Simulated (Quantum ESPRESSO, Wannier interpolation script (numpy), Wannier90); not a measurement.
# Turning the moments of FeO, part 2 of 2

Aim: see how the Hall vector of FeO follows the direction of the moments.

Quantum ESPRESSO and Wannier90; PBE, plane waves, spinors with spin–orbit coupling; Wannier interpolation.

So far. Step 6 (Interpolation on dense meshes): On the meshes from coarse to fine the spin Hall component z:xy at 300 K reads -66, -69 and -66 (hbar/e) S/cm. The last step changes it by about 4 %. Step 7 (The state with spin–orbit coupling, Quantum ESPRESSO): The run ends ferromagnetic, in the typed pattern.

The database entry behind the starting cell differs from later determinations by our own check (inexact against later determinations), so it need not match the best structure at ambient conditions.

## 8. Wannier90

Level of this step: PBE plane-wave DFT on spinors with spin-orbit coupling, PseudoDojo norm-conserving fully relativistic potentials; Wannier functions (Wannier90).

Wannier90 is run for this member, with up to 200 localisation steps.

File w.win:

```
num_wann = 20
num_bands = 32
exclude_bands = 1-8
dis_win_max = 35.39
dis_froz_max = 17.74
dis_num_iter = 200
dis_conv_tol = 1e-7
dis_mix_ratio = 0.8
num_iter = 200
conv_tol = 1e-6
conv_window = 4
num_print_cycles = 50
guiding_centres = true
spinors = true
spn_formatted = true
write_u_matrices = true
begin projections
f=0.000000,0.000000,0.000000:s;d
f=0.500000,0.500000,0.500000:s;p
end projections
begin unit_cell_cart
ang
 0.00000000 2.15540000 2.15540000
 2.15540000 0.00000000 2.15540000
 2.15540000 2.15540000 0.00000000
end unit_cell_cart
begin atoms_frac
Fe 0.00000000 0.00000000 0.00000000
O 0.50000000 0.50000000 0.50000000
end atoms_frac
mp_grid = 6 6 6
begin kpoints
 0.0000000000 0.0000000000 0.0000000000
 0.0000000000 0.0000000000 0.1666666667
 0.0000000000 0.0000000000 0.3333333333
 ... (the rest of the uniform mesh)
end kpoints
```

Run with:

```bash
> OMP_NUM_THREADS=1 mpirun -n 4 wannier90.x w > wannier90.out
```

Log:

```text
[excerpt: banners, tables of k-points and intermediate centres left out]
                                    SYSTEM
                                    ------
                              Lattice Vectors (Ang)
                    a_1     0.000000   2.155400   2.155400
                    a_2     2.155400   0.000000   2.155400
                    a_3     2.155400   2.155400   0.000000
                   Unit Cell Volume:      20.02690  (Ang^3)
                        Reciprocal-Space Vectors (Ang^-1)
                    b_1    -1.457545   1.457545   1.457545
[...]
 All done: wannier90 exiting
```

Read from the output:

* gauge-invariant spread: 12.69 Å²
* diagonal spread: 1.87e-6 Å²
* off-diagonal spread: 2.091 Å²
* total spread: 14.78 Å²

Interpolated by postw90 (geninterp) along a path through the zone, the model misses the run's bands near the Fermi energy by 17 meV r.m.s. (156 meV at most).

## 9. Berry-phase sums

The same sums are made on Wannier90's model.

File berry.in:

```
seed = w
model = wannier90
reduce_mesh = true
fermi_energy = 14.73820
temperature = 300
threads = 4
electrons = 14
moments = 2.002 2.002 2.002  0.184 0.184 0.184
meshes = 42 42 42  84 84 84  126 126 126
outer_window = -6.3 35.39
frozen_window = -6.3 17.74
broadening = 0.2
plane = -0.0 -0.5 -0.5  0 1 0  0 0 1
plane_points = 61
node_window = 0.2
node_mesh = 14
```

Run with:

```bash
> python berry.py berry.in
```

Log:

```text
Wannier interpolation of Berry-phase quantities

 bands 32, functions 20, k-points 216 (6 6 6), neighbours 8
 states in the outer window: 27 to 31; frozen: 18 to 20
 subspace: Omega_I = 12.6877 A^2 [...]; least singular value of the projections 3.37e-01; [...]; share on the trial orbitals 0.9927
 total spread 14.7790 A^2
   n      centre (A)                     spread (A^2)
   1    0.0000    0.0000    0.0000     1.8541
   2    0.0000    0.0000    0.0000     1.9113
   3    0.0000    0.0000    0.0000     0.4697
   4    0.0000    0.0000    0.0000     0.5370
   5    0.0000    0.0000    0.0000     0.5348
   6    0.0000    0.0000    0.0000     0.6074
[...]
sums are averaged over 12 operations of the point group (6 with time reversal)
 Fermi level of the model for 14 electrons at 300 K: 14.7301 eV (-8 meV from the typed one)
 model ready after 9 s

 anomalous Hall conductivity at the Fermi level (S/cm)
   mesh            T = 0: yz          zx          xy    |  T: yz          zx          xy       seconds   points summed
   42   42   42        -55.4       -55.4       -55.4  |       -37.9       -37.9       -37.9      14.4     74088
   84   84   84         55.9        55.9        55.9  |        -2.1        -2.1        -2.1      12.1     62208
  126  126  126        -19.0       -19.0       -19.0  |       -18.7       -18.7       -18.7      38.7    192456
 mesh 42 42 42: spin Hall z:xy x:yz y:zx      -7.4      -7.4      -7.4; orbital    -306.7    -306.7    -306.7; Nernst   0.034   0.034   0.034
 mesh 84 84 84: spin Hall z:xy x:yz y:zx      -5.7      -5.7      -5.7; orbital    -303.6    -303.6    -303.6; Nernst   0.119   0.119   0.119
 mesh 126 126 126: spin Hall z:xy x:yz y:zx      -6.9      -6.9      -6.9; orbital    -304.6    -304.6    -304.6; Nernst   0.105   0.105   0.105
 largest part removed by the averaging on the shifted mesh 42 42 42 (noise of model and mesh): ahc 23, shc 4, ohc 14

 at the Fermi level, T = 300 K: states below 14.000, density of states 1.278 /eV a cell
 anomalous Nernst conductivity yz zx xy (A/(m K)):     0.105     0.105     0.105
 plasma energies xx yy zz (eV):    4.261    4.261    4.261
 spin moment of the model (muB):    2.308    2.308    2.308
 orbital moment about the atoms (muB):   0.0438   0.0438   0.0438
 spin Hall conductivity ((hbar/e) S/cm); rows current, columns field
   x         0.0      -16.9       16.9
            12.8       -7.7       -6.9
           -12.8        6.9        7.7
   y         7.7      -12.8        6.9
            16.9        0.0      -16.9
            -6.9       12.8       -7.7
   z        -7.7       -6.9       12.8
             6.9        7.7      -12.8
           -16.9       16.9        0.0
 orbital (atom-centred) Hall conductivity ((hbar/e) S/cm); rows current, columns field
   x         0.0       33.5      -33.5
            -3.4       27.5     -304.6
             3.4      304.6      -27.5
   y       -27.5        3.4      304.6
           -33.5        0.0       33.5
          -304.6       -3.4       27.5
   z        27.5     -304.6       -3.4
           304.6      -27.5        3.4
            33.5      -33.5        0.0
[...]
curvature map on 61 x 61 points: largest |Omega| x y z (A^2)      607.3      451.4      451.4

 touching points of neighbouring bands within 0.2 eV: 1 found (7 s; the search isn't exhaustive)
    k (fractional)              lower band  E-EF (eV)  Chern number
  -0.3515  -0.3515  -0.3515       15       0.188       +1

 done after 84 s
```

Wall time 84 s (4 threads); peak memory 0.36 GiB; 5 min of CPU time.

The model follows the run's bands within 1.5 eV of the Fermi energy to 17 meV r.m.s. and 156 meV at worst, inside the 50 and 400 meV that were set as limits.

On the meshes from coarse to fine the Hall conductivity along the spin axis at 300 K reads -66, -4 and -32 S/cm. The last step changes it by about 89 %, so the sum is not converged.

T = 300 K, mesh [126, 126, 126]. Anomalous Hall conductivity, yz = zx = xy against shift of the Fermi energy, zero at the neutral filling:

| shift of the Fermi energy (eV) | anomalous Hall conductivity, yz = zx = xy (S/cm) |
| --- | --- |
| -1.50 | -1.7 |
| -1.40 | -2.2 |
| -1.35 | -2.1 |
| -1.25 | -2 |
| -1.20 | -2.4 |
| -1.10 | -5.2 |
| -1.00 | -10.1 |
| -0.95 | -5.6 |
| -0.85 | -1.9 |
| -0.75 | 12.6 |
| -0.70 | 25.9 |
| -0.60 | 14 |
| -0.55 | -6.1 |
| -0.45 | -27.7 |
| -0.35 | -40.3 |
| -0.30 | -37.6 |
| -0.20 | -30.5 |
| -0.10 | -16.7 |
| -0.05 | -12.5 |
| 0.00 | -18.7 |
| 0.05 | -26.1 |
| 0.10 | -40 |
| 0.20 | -111 |
| 0.30 | -219 |
| 0.35 | -235 |
| 0.45 | -156 |
| 0.55 | -176 |
| 0.60 | -202 |
| 0.70 | -200 |
| 0.75 | -115 |
| 0.85 | 42 |
| 0.95 | 53.2 |
| 1.00 | 58 |
| 1.10 | 59.4 |
| 1.20 | 62.6 |
| 1.25 | 59.6 |
| 1.35 | 60.8 |
| 1.40 | 46.7 |
| 1.50 | 40.3 |

## 10. Trends

| run | Hall conductivity along the spin axis (S/cm) | miss along the path near the Fermi energy, r.m.s. (eV) | Hall vector (S/cm) |
| --- | --- | --- | --- |
| spin along (0.00, 0.00, 1.00) | -166 | 0.0166 | (0, 0, -166) |
| spin along (0.58, 0.58, 0.58) | -32 | 0.0167 | (-19, -19, -19) |

## 11. Summary of results

| Quantity | Value |
| --- | --- |
| Hall conductivity along the spin axis, spin along (0.00, 0.00, 1.00) | -166 S/cm |
| Hall conductivity along the spin axis, spin along (0.58, 0.58, 0.58) | -32 S/cm, in doubt |

The part along the spin axis is -166 and -32 S/cm for the axes in turn, a spread of 81 % of the largest, against a last mesh step of up to 29 S/cm. In doubt for spin along (0.58, 0.58, 0.58): the Hall value (on the coarsest mesh the averaging over the point group removed a part that isn't small against it). The free energies of the axes agree within 0.05 meV a cell, too close to name an easy axis. Only the intrinsic part is computed; wherever there are carriers, scattering adds side-jump and skew parts of either sign. The typed magnetic state was kept; it was not shown to be the lowest, and a real sample may order otherwise. Without a Hubbard U, semilocal functionals describe the d shells of such compounds poorly.

[Logs and program files are shortened in this print: banners, set-up blocks, solver, clock and traceback lines can be left out without a mark of their own.]

[Logs are printed without paths, hosts, clocks, repeated set-up lines and the standing remarks that a program may print on its own settings, such as how far it seeks lower states.]

[Hosts, paths, dates, database ids (printed as entryN), source tags and the programs' standing remarks are cut or masked in the printed files.]

[Where a cell is said to come from a database of computed structures, the database is the Materials Project.]

[Lattice constants of own cells that a recipe calls measured were typed without a cited source.]

[This study's Quantum ESPRESSO runs used version 7.5.]
